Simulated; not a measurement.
# Cost against accuracy in the optics of EuH2O2 (model structure), part 2 of 2

Settings are changed, step by step, from a base run on EuH2O2 (model structure). The cell was made here by substitution or stacking, whether or not such a phase is known.

DFT, PBE+U, plane-wave PAW, default files, scalar-relativistic, independent-particle optical response without local fields.

So far. Step 4 (Functional LDA): The static polarisability goes from 0.901 to 0.961 Å, the least direct gap goes from 1.24 to 1.18 eV and the onset goes from 3.56 to 3.32 eV, at about the same cost.

## 5. Spin-orbit coupling

Does spin-orbit coupling matter here? It needs spinor wave functions, so it costs several times more.

This step: DFT, PBE+U, plane-wave PAW, default files, with spin-orbit coupling, independent-particle optical response without local fields.

Input file input.yaml:

```yaml
crystal:
  lattice:
    - [3.9179499025, -0.0256604847, 0.0]
    - [1.9817808474, 3.3798719756, 0.0]
    - [0.0, 0.0, 19.32]
  atoms:
    - { symbol: Eu, position: [0.2950841192, 0.3663392408, 0.5], spin: 7.0, spin_axis: [0.0, 0.0, 1.0] }
    - { symbol: O, position: [-0.0382292852, 0.0330241293, 0.5616836109] }
    - { symbol: O, position: [0.6283992307, 0.6996526452, 0.4383163891] }
    - { symbol: H, position: [0.9617582648, 0.0330377895, 0.6117866296] }
    - { symbol: H, position: [0.6283855705, 0.6996650952, 0.3882133704] }
magnetization:
  noncollinear: true
  spin_orbit: true
kpoints:
  mp_grid: { grid: [8, 8, 1] }
scf:
  occupations: { method: gaussian, width: 0.02 }
hamiltonian:
  xc: pbe
  pseudopotentials: { kind: paw_fr }
  hubbard: [{ species: Eu, l: f, u_eff: 6 }]
output:
  optics:
    e_range: [0, 12]
    de: 0.05
    sigma: 0.1
    nscf_kmesh: { grid: [12, 12, 1] }
    bands: { spectra_wanted_up_to: 12 }
```

Run with:

```sh
dft run input.yaml --threads 4 --pin off --max-ram 8192MiB --backend cpu --events-out ev --progress --plain --runs-dir out
```

Numbers of over 12 decimals in the logs are rounded to 6 here.

What it wrote:

```text
Warning: scf.convergence.dr2_threshold = 1e-7 eV is looser than 1e-11 eV, the default for `output.optics` on PAW and all-electron files: empty levels that such a close leaves unsettled move lines of the spectra; set scf.convergence.dr2_threshold to the tightest value that every SCF of the run reaches
[...]
Crystal: 5 atoms, lattice volume = 256.821 Å³
Basis set: ecut = 420 eV, 5081 PW (Γ)
Bands: 42, of which v1, the nominal top of the filled ones, is band 31 counted from 1 (30 counted from 0)
[...]
k-points: 36 of 64 (time reversal used)
[...]
SCF converged after 18 iterations
Magnetization: |M| = 6.9589 μB,  M = (-0.0000, -0.0000, +6.9589) μB
[...]
Free energy (F): -9945.977868 eV
[...]
Fermi energy:    0.385413 eV
[...]
Bands: 46, of which v1, the nominal top of the filled ones, is band 31 counted from 1 (30 counted from 0)
[...]
SCF 2 converged in 3 iterations: F = -9945.977868 eV  dr2 = 7.07e-10
[...]
SCF converged after 21 iterations (18 of them on 42 bands)
Magnetization: |M| = 6.9589 μB,  M = (-0.0000, -0.0000, +6.9589) μB
[...]
Free energy (F): -9945.977868 eV
[...]
Fermi energy:    0.385311 eV
[...]
(head of the table of spectra)
# eps_inf(xx yy zz) = 1.592407 1.592456 1.524982
# eps_inf_bands = all
# eps_inf_summed_bands(xx yy zz) = 1.540979 1.541028 1.482527
# eps_inf_completed(xx yy zz) = 1.592407 1.592456 1.524982
# k_sum = mesh_cells
# eps2_relative_error = 0.0011
# eps_inf_relative_error = 0.0048
# f_sum_n_eff(xx yy zz) = 13.865975 13.865817 15.963777 of n_electrons = 31.000000
# f_sum_n_eff_momentum_only(xx yy zz) = 17.083319 17.083580 19.167587
# n_bands = 116
# n_bands_set_by = photon_energy
# valid_up_to_ev = 15.595857
# evaluated_top_ev = 57.150000
# all_electron_strengths = true
# band_completion = completed
# lanczos_steps = 10
# wanted_up_to_ev = 12.000000
# change_inside_cells = 0.0006 (estimated)
```

It took 5.7 min on 4 threads of Intel Xeon 6975P-C (Granite Rapids), shared host; peak memory 5.8 GiB.

Numbers from this step:

* magnetization: 6.959 μB
* absolute magnetization: 7.058 μB
* static polarisability along x: 0.9108 Å
* onset (0.5 % absorbance, or the direct gap if higher): 3.562 eV
* strongest absorbance peak: 11.24 eV
* peak absorbance: 9.064 %
* least direct gap on the mesh: 1.018 eV
* bands summed: 116
* spectra valid up to: 15.60 eV
* program's estimate of the k-sum error in Im epsilon: 0.11 %
* electrons in the f-sum: 13.87

The absorbance of the free sheet has structure finer than the step of the table below, so its rows give means over 0.5 eV, whole bins alone (the curve runs from 0 to 12 eV). Peaks (eV: height): base run 4.20: 2.55, 7.95: 5.70, 11.25: 9.10, 11.70: 7.75; spin-orbit coupling 7.95: 5.49, 11.25: 9.06.

The runs together. Absorbance of the free sheet against photon energy; means over each step:

```
photon energy (eV)  base run (%)  spin-orbit coupling (%)
               0.5             0                        0
               1.0       0.00930                   0.0238
               1.5        0.0781                   0.0698
               2.0        0.0697                   0.0785
               2.5        0.0996                    0.101
               3.0         0.114                    0.128
               3.5         0.417                    0.572
               4.0          2.01                     2.01
               4.5          2.19                     2.15
               5.0          1.85                     1.77
               5.5          1.64                     1.64
               6.0          1.51                     1.52
               6.5          2.28                     2.27
               7.0          3.63                     3.67
               7.5          4.25                     4.45
               8.0          5.27                     5.16
               8.5          3.79                     3.60
               9.0          3.27                     3.29
               9.5          3.72                     3.74
              10.0          4.92                     4.90
              10.5          5.85                     5.83
              11.0          7.81                     7.75
              11.5          7.44                     7.49
```

The static polarisability goes from 0.901 to 0.911 Å, the least direct gap goes from 1.24 to 1.02 eV and the onset stays at 3.56 eV, at 6.8 times the base run's time.

## 6. Cost and result

Times are for 4 threads of Intel Xeon 6975P-C (Granite Rapids), shared host. The series side by side:

```
no.                  run  static polarisability along x (Å)  least direct gap on the mesh (eV)  onset (0.5 % absorbance, or the direct gap if higher) (eV)     time  memory (GiB)
  1             spectrum                             0.9007                              1.236                                                       3.565     51 s           2.2
  2       functional LDA                             0.9606                              1.182                                                       3.323     53 s           2.2
  3  spin-orbit coupling                             0.9108                              1.018                                                       3.562  5.7 min           5.8
```

## 7. Outcome

```
static polarisability along x                         : 0.901 Å
onset (0.5 % absorbance, or the direct gap if higher) : 3.56 eV
strongest absorbance peak                             : 11.2 eV
peak absorbance                                       : 9.14 %
```

In words: The static polarisability moves most in “functional LDA” (+7 %) and “spin-orbit coupling” (+1 %). The absorbance passes 0.5 % only at 3.56 eV, 2.33 eV above the least direct gap: the lowest transitions are weak or forbidden for this polarisation, or few states take part. Across the runs of step 6 the static polarisability along x runs from 0.901 Å (spectrum) to 0.961 Å (functional LDA), while the wall time spans a factor of 6.8. Excitons and phonon-assisted transitions are missing, and so are local fields. In the base run ε includes the program's bounded estimate of what the bands above those summed add. Spin-orbit coupling is left out of the base run although heavy atoms are present. The magnetic state comes from one start and need not be the lowest. In the base run the cell is 19.3 Å high, and the in-plane polarisability is (ε − 1) times that height over 4π; a run in another cell uses its own height.

[Logs are printed without paths, hosts, clocks, repeated set-up lines and the standing remarks that a program may print on its own settings, such as how far it seeks lower states.]

[Hosts, paths, dates, database ids (printed as entryN), source tags and the programs' standing remarks are cut or masked in the printed files.]
